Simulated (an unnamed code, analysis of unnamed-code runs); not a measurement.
# Does Cs_Ba go to the (011) surface of BaH2?, part 2 of 2

How does the energy of Cs_Ba change with depth under the (011) face of BaH2? Model: a cell of 48 host atoms with 1 Ba taken out and 1 Cs put in, a symmetric slab with vacuum.

unnamed code; plane-wave PAW DFT, PBE and LDA; a slab with vacuum, neutral defects.

So far. Step 2 (The clean slab): On a dense mesh the slab's energy differs by under 1 meV an atom, so the sampling is kept; the layers are compared at one sampling, where most of this error should cancel, which was not tested. Step 3 (Does the supercell reconstruct?): Atoms end at most 0.02 Å from the small cell's positions, so the small cell's structure is at least a local minimum.

## (5) Energies and states

Single points on the relaxed structures give the energies, all at one sampling, and show where the defect's states lie.

Input file layer4_M1.point.pbe/input.yaml:

```yaml
crystal:
  lattice:
    - [8.356586, 0.0, 0.0]
    - [0.0, 10.444517, 0.0]
    - [0.0, 0.0, 22.0]
  atoms:
    - { symbol: Ba, position: [0.12382131, 0.04835047, 0.68657982] }
    - { symbol: Ba, position: [0.1230016, 0.61486551, 0.47096293] }
[... 1 atom line left out ...]
    - { symbol: Cs, position: [0.37550199, 0.95900888, 0.52987199] }
[... 5 atom lines left out ...]
    - { symbol: H, position: [0.10104354, 0.87502231, 0.43931988] }
[... 7 atom lines left out ...]
    - { symbol: H, position: [0.37543295, 0.09367566, 0.41838946] }
[... 2 atom lines left out ...]
    - { symbol: H, position: [0.37564258, 0.11889685, 0.63872058] }
[... 2 atom lines left out ...]
    - { symbol: H, position: [0.10123826, 0.88930486, 0.60130255] }
[... 23 atom lines left out ...]
    - { symbol: H, position: [0.64958162, 0.88954419, 0.60153193] }
basis:
  ecutwfc: 420
  xc_grid: 2
hamiltonian:
  xc: pbe
kpoints:
  mp_grid: { grid: [2, 2, 1] }
magnetization:
  spin_polarized: true
  initial_magnetization: 1
  spin_locking: { lock_magnetization: hard }
scf:
  occupations: { method: fermi_dirac, width: 0.01 }
  max_iter: 100
output:
  forces: true
  eigenvalues: true
  eigenstates: { localisation: true }
  populations: true
  efg: {}
  write_density: true
  write_potential: true
  volumetric_format: npy
checkpoint:
  write: "../layer4_M1.point.pbe.run"
  compress: false
  write_wavefunctions: false
  write_every: 100000
```

Command:

```console
$ dft run input.yaml --threads 4 --pin off --max-ram 10362MiB --backend cpu --events-out ev --progress --plain --runs-dir out
```

The job ended after 2.3 min (4 threads of Arm Neoverse V1, shared host; peak memory 6.3 GiB; 9.1 min of CPU time).

From eigenstates.tsv, first k-point; energies on the run's zero. The participation number counts the atoms that a state is spread over, of 48; bands count from 0.

```
spin  band  energy (eV)  occupation  participation  largest share on  share
down    88       -0.272        1.00            4.7               H17   0.34
down    89       -0.259        1.00            7.3               H33   0.24
down    90       -0.242        1.00            6.4               H43   0.27
down    91       -0.195        1.00           17.8               H18   0.13
down    92       -0.110        1.00           22.0               H13   0.09
down    93       -0.008        0.99           21.3               H39   0.11
down    94        0.096        0.01           16.4               H11   0.14
down    95        0.284        0.00           15.6               H12   0.13
down    96        2.793        0.00            7.9              Ba27   0.19
down    97        2.859        0.00            7.5              Ba25   0.20
down    98        2.980        0.00            9.9               Ba3   0.18
  up    90       -0.324        1.00            4.3               H43   0.34
  up    91       -0.291        1.00           17.3               H18   0.14
  up    92       -0.175        1.00           27.1               H13   0.07
  up    93       -0.077        1.00           20.7               H39   0.10
  up    94       -0.013        1.00           22.0               H11   0.08
  up    95        0.160        1.00           18.2               H12   0.11
  up    96        2.788        0.00            7.9              Ba27   0.19
  up    97        2.854        0.00            7.5              Ba25   0.20
  up    98        2.967        0.00            9.9               Ba3   0.18
  up    99        3.081        0.00            9.5               Ba1   0.19
  up   100        3.139        0.00           26.4               Ba3   0.08
```

Valence electrons by atom (Löwdin), nearest atoms first, with the excess over far atoms of the same element, which can also hold differences between inequivalent host sites (the log counts sites from 0):

```
atom  distance from the centre (Å)  electrons  excess
 Cs4                          0.05      8.376       -
 H18                          2.79      1.649   0.003
 H24                          2.89      1.667   0.022
 H48                          2.90      1.667   0.022
 H21                          2.90      1.678   0.033
 H10                          3.17      1.621  -0.024
 H34                          3.17      1.622  -0.024
 H14                          3.23      1.624  -0.022
```

The largest moments in the atoms' spheres: H11 0.07, H12 0.06, H33 0.06, H9 0.06, H35 0.05, H18 0.04 μB.

Contact couplings A = (2/3) μ0 ge μB gN μN ρs / (2S h), for each element's most abundant magnetic isotope:

```
atom  isotope  distance from the centre (Å)  contact spin density (e/Å³)  A (MHz)
 H11       1H                          5.52                        0.173    114.5
 H35       1H                          6.91                        0.139     92.2
 H33       1H                          5.04                        0.139     92.1
  H9       1H                          5.04                        0.139     92.1
 H12       1H                          3.28                        0.138     91.7
 H18       1H                          2.79                        0.112     74.3
 H20       1H                          5.44                       0.0957     63.4
 H44       1H                          5.44                       0.0957     63.4
 H17       1H                          5.50                       0.0890     58.9
 H41       1H                          6.88                       0.0827     54.8
```

Spin density in the cb plane at fractional x = 0.375, through the centre, with atoms of Ba and Cs and H within 0.45 Å of it.

Ten even steps from '0' (-0.001 e/Å³) to '9' (0.076 e/Å³), each cell a mean:
```
00000000000000000000000000000000000000000000
00000000000000000000000000000000000000000000
00000000000000000000000000000000210000000000
00000000000000000000000000000000110000000000
00000000000000000000000000000000000000000000
00000000000000000000000000000000000000000000
00000000000000000000001111000000000000000000
00000000000000000000002562000000000000000000
00000000000000000000001562000000000000000000
00000000000000000000000110000011000000000000
00000000000000000000000000000134200000000000
00000000000000000000000000000023100000000000
00000000000000000000000000000000000000000000
00000000000000000000000000000000000000000000
00000000000000000000000000000000000000000000
00000000123200000000000000000000000000000000
00000000159410000000000000000000000000000000
00000000147310000000000000000000000000000000
00000000011000000000000000000000000000000000
00000000000000000000000000000000000000000000
00000000000000122000000000001100000000000000
00000000000000264100000000001100000000000000
00000000000000132000000000000000000000000000
00000000000000000000000000000000000000000000
```
Columns run along c (16.0 Å, from fractional 0.17 to 0.89 of the cell), rows up along b (10.4 Å). Atoms in or near the plane, at fractional coordinates: Ba at (0.32, 0.53), Cs at (0.53, 0.96), Ba at (0.59, 0.35), Ba at (0.35, 0.90), H at (0.33, 0.29), H at (0.56, 0.66), H at (0.70, 0.87), H at (0.46, 0.42), H at (0.68, 0.54), H at (0.42, 0.09), H at (0.64, 0.12), H at (0.41, 0.69).

Electrostatic potential energy in the cb plane at fractional x = 0.375, through the centre, with atoms of Ba and Cs and H within 0.45 Å of it. With pseudopotentials it is smooth inside the atoms' cores, unlike the true potential.

Ten even steps from '0' (-37 eV) to '9' (5 eV), each cell a mean:
```
99999998741014789985334336899999999999999999
99999988510001589986333336899999999999999999
99999988510001589987533358999998259999999999
99999998630013789998876789999998359999999999
99999998875457899999999999999999999999999999
99999999988889999999999999999999999999999999
99999999999999669999999999999999999999999999
99999998888998228999999538999999999999999999
99999887656789889999999538999999999999999999
99999874101378999999999999999998999999999999
99998851000058999999999999999951799999999999
99998851000058999999999999999964899999999999
99998873100368999889999887778999999999999999
99999887545789998228998742236899999999999999
99999998888999999669998510003789999999999999
99999999998999999999997400002689999999999999
99999999951799999999998510003789999999999999
99999999973899999999998753347899999999999999
99999999999999999999999887789999999999999999
99999999999999999999999999999999999999999999
99999999999999978999999999993389999999999999
99999999999999704999988899994489999999999999
99999999998899868998754578999999999999999999
99999999876568899997433347999999999999999999
```
Columns run along c (16.0 Å, from fractional 0.17 to 0.89 of the cell; values clipped at the 3rd and 97th percentile), rows up along b (10.4 Å). Atoms in or near the plane, at fractional coordinates: Ba at (0.32, 0.53), Cs at (0.53, 0.96), Ba at (0.59, 0.35), Ba at (0.35, 0.90), H at (0.33, 0.29), H at (0.56, 0.66), H at (0.70, 0.87), H at (0.46, 0.42), H at (0.68, 0.54), H at (0.42, 0.09), H at (0.64, 0.12), H at (0.41, 0.69).

Valence density in the cb plane at fractional x = 0.375, through the centre, with atoms of Ba and Cs and H within 0.45 Å of it. It is the smooth field of the valence electrons, not physical close to the nuclei.

Ten even steps from '0' (0.0 e/Å³) to '9' (1.3 e/Å³), each cell a mean:
```
00000000269995200014841573100000000000000000
00000000498488300014764773000001211000000000
00000001497379300002577741000013751000000000
00000000269996200000123210000013741000000000
00000000024542100000000000000001110000000000
00000000000111110000000000000000000000000000
00000000000012552000001121000000000000000000
00000000000013882100002563100000000000000000
00000001333212331000002573100000000000000000
00000015899621100000001121000122100000000000
00000038857941000000000000000268310000000000
00000039846941000000000000000146300000000000
00000026999720001331000012211111100000000000
00000002354200002772100257863100000000000000
00000000111100001442001498797200000000000000
00000000123200000110001595388300000000000000
00000000158410000000001489896200000000000000
00000000136310000000000146752000000000000000
00000000011100000000000001111000000000000000
00000000000000011000000000012210000000000000
00000000000001243100000000027731000000000000
00000000000001496200011100026621000000000000
00000000000001243101245421011210000000000000
00000000013332111013687862000000000000000000
```
Columns run along c (16.0 Å, from fractional 0.17 to 0.89 of the cell), rows up along b (10.4 Å). Atoms in or near the plane, at fractional coordinates: Ba at (0.32, 0.53), Cs at (0.53, 0.96), Ba at (0.59, 0.35), Ba at (0.35, 0.90), H at (0.33, 0.29), H at (0.56, 0.66), H at (0.70, 0.87), H at (0.46, 0.42), H at (0.68, 0.54), H at (0.42, 0.09), H at (0.64, 0.12), H at (0.41, 0.69).

Against the clean slab and Ba (bcc) and Cs (bcc):

```
layer  depth (Å)  total moment (μB)  formation energy (eV)  against the deepest layer (eV)
    3       2.37                  1                   3.52                            0.11
    4       3.79                  1                   3.41                            0.00
```

## (6) The same structures under LDA

LDA on the same structures tests whether the order of the layers belongs to the functional.

layer4_M1.point.lda/input.yaml, as its differences from layer4_M1.point.pbe/input.yaml of step 5:

```diff
@@ -24,3 +24,3 @@
 hamiltonian:
-  xc: pbe
+  xc: lda
 kpoints:
@@ -33,3 +33,3 @@
   occupations: { method: fermi_dirac, width: 0.01 }
-  max_iter: 100
+  max_iter: 80
 output:
@@ -39,8 +39,4 @@
   populations: true
-  efg: {}
-  write_density: true
-  write_potential: true
-  volumetric_format: npy
 checkpoint:
-  write: "../layer4_M1.point.pbe.run"
+  write: "../layer4_M1.point.lda.run"
   compress: false
```

Elapsed: 1.7 min, on 4 threads; peak memory 6.1 GiB.

Against the clean slab and Ba (bcc) and Cs (bcc):

```
layer  depth (Å)  total moment (μB)  formation energy (eV)  against the deepest layer (eV)
    3       2.37                  1                   3.22                            0.06
    4       3.79                  1                   3.17                            0.00
```

The highest layer obtained now stands +0.06 eV from the deepest, against +0.11 eV before.

## (7) Summary of results

- highest less deepest of the layers obtained (PBE): 0.11 eV
- layer of the lowest energy (PBE), of those obtained: 4
- highest less deepest of the layers obtained (LDA): 0.06 eV
- layer of the lowest energy (LDA), of those obtained: 4

**Reading.** Under PBE Cs_Ba is 0.11 eV higher in layer 3 than in layer 4, 3.8 Å down. No energy was obtained for layer 1 and 2, so the series is incomplete and doesn't tell where the defect goes. The functionals give the same layer as lowest. The clean slab's gap at this sampling is 2.59 eV. Not obtained: relaxation, layer 1 at 1 μB (time limit) and relaxation, layer 2 at 1 μB (time limit). Limits: neutral states alone; one site a layer, which need not be the same crystallographic site in every layer, at most four layers; one defect on one side of the slab, 8.4 Å from its images and with no dipole correction; the deepest layer of so thin a slab is not yet bulk, and the thickness was not varied; the in-plane lattice is the database's, not relaxed here; no adsorbates, no temperature.

[Logs are printed without paths, hosts, clocks, repeated set-up lines and the standing remarks that a program may print on its own settings, such as how far it seeks lower states.]

[Hosts, paths, dates, database ids (printed as entryN), source tags and the programs' standing remarks are cut or masked in the printed files.]

[Maps of the electrostatic potential energy from the unnamed code leave out the sawtooth potential of an applied field or a dipole correction, so their vacuum need not be flat.]
